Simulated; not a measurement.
# V_Zn (0) in a 40-atom cell of KZnF3 (Pm-3m), part 2 of 3

Aim: the structure, spin and electronic states of V_Zn in KZnF3 (Pm-3m) with charge 0. The model is a cell of 40 host atoms with 1 Zn taken out.

Plane-wave PAW DFT, PBEsol; relaxation and single points of a defect supercell.

So far: Set-up; Relaxing the atoms, PBEsol.

## 3. Single point

Level of this step: plane-wave PAW DFT, PBEsol; single point of a neutral defect supercell on the structure relaxed with PBEsol.

This run also reports how far each state near the gap is spread, and the spin density at the nuclei.

Input file q0_M2.point/input.yaml:

```yaml
crystal:
  checkpoint: "../q0_M2.relax.run"
  host: checkpoint
basis:
  ecutwfc: 420
  xc_grid: 2
hamiltonian:
  xc: pbesol
kpoints:
  mp_grid: { grid: [1, 1, 1], shift: [0.25, 0.25, 0.25] }
magnetization:
  spin_polarized: true
  initial_magnetization: 2
  spin_locking: { lock_magnetization: hard }
scf:
  occupations: { method: fermi_dirac, width: 0.01 }
  max_iter: 100
output:
  forces: true
  eigenvalues: true
  charged_corrections:
    epsilon: 2.43
    static_epsilon: 9.94
    defect_position: [0.75, 0.25, 0.25]
  eigenstates: { localisation: true }
  populations: true
  efg: {}
  band_densities: [{ bands: [v1, v1] }, { bands: [c1, c1] }]
  write_density: true
  write_potential: true
  volumetric_format: npy
checkpoint:
  read: "../q0_M2.relax.run"
  write: "../q0_M2.point.run"
  compress: false
  write_wavefunctions: false
  write_every: 100000
```

Command:

```
$ dft run input.yaml --threads 4 --pin off --max-ram 6594MiB --backend cpu --events-out ev --progress --plain --runs-dir out
```

Numbers of over 12 decimals in the logs are rounded to 6 here.

The log of the run:

```text
[...]
crystal.checkpoint: the structure is that of <dir>, a `relax` run, at its step 6: its result, under pbesol at a charge of 0 e; 39 atoms read, 0 with a starting moment; crystal.structure_sha256 for this input is
[...]
Crystal: 39 atoms, lattice volume = 532.195 Å³
Basis set: ecut = 420 eV, 10395 PW (Γ), exchange–correlation on 120×120×120 points (8 copies of the dense FFT grid, shifted against one another)
Bands: 202, of which v1, the nominal top of the filled ones, is band 162 counted from 1 (161 counted from 0)
Symmetry: 1 space group operations
[...]
k-points: 1
[...]
Stability of the state it starts from, as read at its close in the collinear treatment: not read negative (Ritz values of 1 − χ₀K, real part plus size of imaginary part, from 1.0 to 1.1, by its mixing steps under no symmetry); [...]
Starting moments: Σ|m| = 2 μB on 39 of 39 sites; this step starts from the density that it was given
[...]
iter 1 solved again at ethr=7.30e-12 eV; its pass at ethr=3.10e-3 eV (dr2=2.37e-8 eV) is discarded
[...]
SCF iter   2: F=-54333.746277 eV  HF=-54333.746277 eV  |F-HF|=9.92e-9  |Δ(HF+E_count)|=   6.62e-9  Δρ=1.16e-6 (↑1.01e-6 ↓1.16e-6)  dr2=1.22e-8  dr2_m=1.07e-9  M=2.000 μB ∫|m|=2.178 μB  ethr=7.30e-12  ⟨swp⟩=5.0  Hψ=1966  notcnv=0
SCF 1 converged in 2 iterations: F = -54333.746277 eV  dr2 = 1.22e-8
[...]
SCF converged after 2 iterations
Magnetization: 2.0000 μB (163.0000 up, 161.0000 down)
Absolute magnetization: 2.1843 μB (∫|ρ↑−ρ↓|, with the PAW one-centre terms)
[...]
Per-site moments (μB) at R_I (Å): [(-0.000540026, 1.140667), (0.152044, 0.761654), (0.109114, 0.761654), [... 36 left out ...]
Free energy (F): -54333.746277 eV
[...]
Internal energy: -54333.746267 eV  (E = F + TS)
E sigma→0 (E₀):  -54333.746272 eV
Entropy (-TS):   -0.000010 eV (-0.000 meV/atom)
Fermi energy:    3.176583 (↑ 5.799561, ↓ 3.176516) eV
[...]
--- Forces (eV/Å), atoms counted from 1 ---
  atom   1  K     -0.00268096     0.00069015     0.00075309
  atom   2  Zn    -0.00020078    -0.00202195    -0.00017170
  atom   3  F      0.00449050    -0.00157694     0.00014088
  [... 2 atoms left out ...]
  atom   6  K      0.00065839     0.00266297     0.00007094
  [... 15 atoms left out ...]
  atom  22  F     -0.00578324     0.00371811     0.00029859
  atom  23  F     -0.00065215    -0.00502951    -0.00054498
  atom  24  F      0.00261456     0.00381142    -0.00597064
  atom  25  K      0.00060927     0.00071749    -0.00125383
  [... 3 atoms left out ...]
  atom  29  F     -0.00241321    -0.00308505     0.00537725
  atom  30  K     -0.00070126    -0.00229510     0.00027415
  [... 2 atoms left out ...]
  atom  33  F     -0.00085187     0.00624330     0.00107202
  [... 1 atom left out ...]
  atom  35  K      0.00235721    -0.00039810    -0.00100846
  [... 4 atoms left out ...]
  max |Σ_I F_I| component: 8.81e-6 eV/Å
--- PAW observables at the nuclei: V_zz in 10²¹ V/m², potentials from the cell's mean, atoms counted from 1 ---
  [... 4 lines on atoms farther from the defect left out ...]
  atom   3  F  V_zz =   +13.131816   η = 0.0029   by run symmetry: allowed
            electrostatic potential = -736.606222 V   contact ρ = 3110.293983 e/Å³   contact ρ_s (e/Å³): all electrons +0.034310, valence +0.250468
  [... 4 lines on atoms farther from the defect left out ...]
  atom   6  K  V_zz =    -0.451385   η = 0.3285   by run symmetry: allowed
[...]
atom  22  F  V_zz =   +13.131121   η = 0.0029   by run symmetry: allowed
[...]
atom  23  F  V_zz =   +13.132698   η = 0.0029   by run symmetry: allowed
[...]
atom  24  F  V_zz =   +13.132848   η = 0.0027   by run symmetry: allowed
[...]
atom  25  K  V_zz =    -0.454173   η = 0.2859   by run symmetry: allowed
[...]
atom  29  F  V_zz =   +13.130619   η = 0.0027   by run symmetry: allowed
[...]
atom  30  K  V_zz =    -0.450296   η = 0.3255   by run symmetry: allowed
[...]
atom  33  F  V_zz =   +13.128283   η = 0.0029   by run symmetry: allowed
[...]
atom  35  K  V_zz =    -0.454067   η = 0.2854   by run symmetry: allowed
[...]
--- Band table (eV) ---
[...]
--- Löwdin populations: 39 sites ---
  site symbol       q [e]    m [muB]
     0      K      8.1912    -0.0011
     1     Zn     10.3359     0.1310
     2      F      7.6325     0.1229
  [... 2 atoms left out ...]
     5      K      8.1912    -0.0011
  [... 15 atoms left out ...]
    21      F      7.6325     0.1229
    22      F      7.6325     0.1230
    23      F      7.6325     0.1229
    24      K      8.1912    -0.0011
  [... 3 atoms left out ...]
    28      F      7.6325     0.1229
    29      K      8.1912    -0.0011
  [... 2 atoms left out ...]
    32      F      7.6325     0.1229
  [... 1 atom left out ...]
    34      K      8.1912    -0.0011
  [... 4 atoms left out ...]
  spilling = 0.004626 (of n_electrons = 324.000000)
--- Band densities, each state counted as filled ---
  window                                       electrons  max residual (eV)  cut levels
  bands: [v1, v1]                    1.000000 + 1.000000             4.2e-6           2
  bands: [c1, c1]                    1.000000 + 1.000000             4.2e-6           2
```

Wall time 15 s (4 threads of Arm Neoverse V1, shared host); peak memory 1.3 GiB; 55 s of CPU time.

From eigenstates.tsv, first k-point; energies on the run's zero. The participation number counts the atoms that a state is spread over, of 39; bands count from 0.

```
spin  band  energy (eV)  occupation  participation  largest share on  share
down   155        2.182        1.00           19.6               F23   0.10
down   156        2.199        1.00           12.6               F24   0.11
down   157        2.830        1.00           18.5               Zn2   0.09
down   158        2.927        1.00           18.1              Zn12   0.09
down   159        3.069        1.00           15.0              Zn17   0.14
down   160        3.069        1.00           15.0              Zn17   0.14
down   161        3.284        0.00           17.5              Zn31   0.11
down   162        3.284        0.00           17.5              Zn26   0.13
down   163        8.600        0.00           28.3              Zn17   0.09
down   164       10.079        0.00           20.8              Zn12   0.14
down   165       10.079        0.00           20.9              Zn36   0.13
  up   157        2.533        1.00           21.9              Zn26   0.08
  up   158        2.771        1.00           18.2              Zn12   0.08
  up   159        2.908        1.00           24.5               Zn7   0.07
  up   160        2.908        1.00           24.5              Zn31   0.08
  up   161        3.026        1.00           16.4              Zn17   0.13
  up   162        3.026        1.00           16.4              Zn17   0.13
  up   163        8.566        0.00           28.3              Zn17   0.09
  up   164       10.030        0.00           20.9              Zn12   0.14
  up   165       10.030        0.00           20.9              Zn36   0.13
  up   166       10.387        0.00           17.2              Zn17   0.18
  up   167       11.157        0.00           22.8              Zn26   0.13
```

Under PBEsol at one point at (¼, ¼, ¼), the highest filled state is spin down, spread over 15 of 39 atoms, and the lowest empty one, 0.21 eV above it, is spin down, spread over 17 of 39 atoms.

Valence electrons by atom (Löwdin), nearest atoms first, with the excess over far atoms of the same element, which can also hold differences between inequivalent host sites (the log counts sites from 0):

```
atom  distance from the centre (Å)  electrons  excess
 F22                          2.20      7.633  -0.066
 F23                          2.20      7.632  -0.066
 F29                          2.21      7.633  -0.066
 F24                          2.21      7.633  -0.066
 F33                          2.21      7.633  -0.066
  F3                          2.21      7.633  -0.066
 K25                          3.37      8.191       -
  K6                          3.37      8.191       -
```

The largest moments in the atoms' spheres: Zn2 0.15, Zn31 0.15, Zn26 0.15, F23 0.11, F3 0.11, F24 0.11 μB.

Contact couplings A = (2/3) μ0 ge μB gN μN ρs / (2S h), for each element's most abundant magnetic isotope:

```
atom  isotope  distance from the centre (Å)  contact spin density (e/Å³)  A (MHz)
Zn31     67Zn                          4.05                       -0.579    -12.0
Zn26     67Zn                          4.05                       -0.579    -12.0
 Zn2     67Zn                          4.05                       -0.578    -12.0
  F3      19F                          2.21                       0.0343     10.7
 F29      19F                          2.21                       0.0343     10.7
 F24      19F                          2.21                       0.0343     10.7
 F23      19F                          2.20                       0.0343     10.7
 F22      19F                          2.20                       0.0343     10.7
 F33      19F                          2.21                       0.0342     10.7
Zn12     67Zn                          5.73                       -0.406     -8.4
```

Spin density in the ac plane at fractional y = 0.250, through the centre, with atoms of Zn and F within 0.45 Å of it.

Values in e/Å³, 12 rows by 16 columns, each cell a mean:
```
0.00 0.00 0.00 0.03 0.07 0.00 0.00 0.00 0.00 0.00 0.00 0.09 0.19 0.01 0.00 0.00
0.00 0.00 0.00 0.00 0.01 0.00 0.00 0.00 0.00 0.00 0.00 0.01 0.02 0.00 0.00 0.00
0.06 0.02 0.00 0.07 0.13 0.01 0.01 0.06 0.06 0.01 0.00 0.15 0.31 0.02 0.00 0.06
0.03 0.01 0.00 0.04 0.07 0.01 0.00 0.03 0.03 0.01 0.00 0.09 0.18 0.01 0.00 0.03
0.00 0.00 0.00 0.00 0.01 0.00 0.00 0.00 0.00 0.00 0.00 0.03 0.05 0.00 0.00 0.00
0.00 0.00 0.00 0.04 0.08 0.00 0.00 0.00 0.00 0.00 0.00 0.10 0.23 0.01 0.00 0.00
0.00 0.00 0.00 0.03 0.06 0.00 0.00 0.00 0.00 0.00 0.00 0.05 0.10 0.01 0.00 0.00
0.00 0.00 0.00 0.00 0.00 0.00 0.00 0.00 0.00 0.00 0.00 0.00 0.00 0.00 0.00 0.00
0.16 0.12 0.01 0.18 0.30 0.04 0.04 0.18 0.14 0.02 0.00 0.00 0.00 0.00 0.01 0.10
0.06 0.06 0.01 0.08 0.14 0.02 0.02 0.08 0.08 0.01 0.00 0.00 0.00 0.00 0.01 0.05
0.00 0.00 0.00 0.00 0.00 0.00 0.00 0.00 0.00 0.00 0.00 0.01 0.01 0.00 0.00 0.00
0.00 0.00 0.00 0.04 0.07 0.00 0.00 0.00 0.00 0.00 0.00 0.09 0.15 0.01 0.00 0.00
```
Columns run along a (8.1 Å), rows up along c (8.1 Å). Atoms in or near the plane, at fractional coordinates: Zn at (0.25, 0.25), F at (0.02, 0.25), F at (0.25, 0.00), Zn at (0.25, 0.75), F at (0.00, 0.75), F at (0.25, 0.50), F at (0.48, 0.25), F at (0.75, 0.98), Zn at (0.75, 0.75), F at (0.50, 0.75), F at (0.75, 0.52).

Electrostatic potential energy in the ac plane at fractional y = 0.250, through the centre, with atoms of Zn and F within 0.45 Å of it. With pseudopotentials it is smooth inside the atoms' cores, unlike the true potential.

Ten even steps from '0' (-40 eV) to '9' (12 eV), each cell a mean:
```
99995004999999971017999
99998558999999984248999
99998778999999987678999
78986446898789875347898
13873113683127851014872
01762002571005741003750
14873113684127852015872
78986446898779875347898
99998888999999988678999
99998447999999984138999
99994004999999971017999
99994003999999983027999
99997336999999997579999
99999888999999999999999
99987667899999999999999
34774224784369999999997
00462002650028999999983
00462002650028999999993
45874224785469999999997
99987667899999999999999
99998778999999999999999
99997226999999997579999
99994003999999972028999
```
Columns run along a (8.1 Å; values clipped at the 3rd and 97th percentile), rows up along c (8.1 Å). Atoms in or near the plane, at fractional coordinates: Zn at (0.25, 0.25), F at (0.02, 0.25), F at (0.25, 0.00), Zn at (0.25, 0.75), F at (0.00, 0.75), F at (0.25, 0.50), F at (0.48, 0.25), F at (0.75, 0.98), Zn at (0.75, 0.75), F at (0.50, 0.75), F at (0.75, 0.52).

Valence density in the ac plane at fractional y = 0.250, through the centre, with atoms of Zn and F within 0.45 Å of it. It is the smooth field of the valence electrons, not physical close to the nuclei.

Ten steps, logarithmic in the rise over the least value, from '0' (0 e/Å³) to '9' (33 e/Å³), each cell a mean:
```
00014664100000136763100
00012442100000024542000
10001221000100012321000
32111332112321012321012
65214774124653125762135
76325995226774137973136
64213774124653125762135
32111332112321012321012
00001221000000012321000
00012442100000024552000
00014774100000036763100
00014775100000025753000
00013553100000013431000
00001221000000000100000
21101221011110000000001
54212553124531000000013
76424885236752000000025
76424885246752000000025
44212443124431000000013
11101221011110000000001
00001221000000001110000
00013553100000013431000
00014775200000035752000
```
Columns run along a (8.1 Å), rows up along c (8.1 Å). Atoms in or near the plane, at fractional coordinates: Zn at (0.25, 0.25), F at (0.02, 0.25), F at (0.25, 0.00), Zn at (0.25, 0.75), F at (0.00, 0.75), F at (0.25, 0.50), F at (0.48, 0.25), F at (0.75, 0.98), Zn at (0.75, 0.75), F at (0.50, 0.75), F at (0.75, 0.52).

[end of part 2 of 3]

[Logs are printed without paths, hosts, clocks, repeated set-up lines and the standing remarks that a program may print on its own settings, such as how far it seeks lower states.]

[Hosts, paths, dates, database ids (printed as entryN), source tags and the programs' standing remarks are cut or masked in the printed files.]

[A defect's name tells the site on which it was built; relaxed atoms can leave that site.]

[For some hosts the program warned that the k-mesh of the response run may be too coarse for force constants and the static dielectric constant; such warnings are not shown here.]
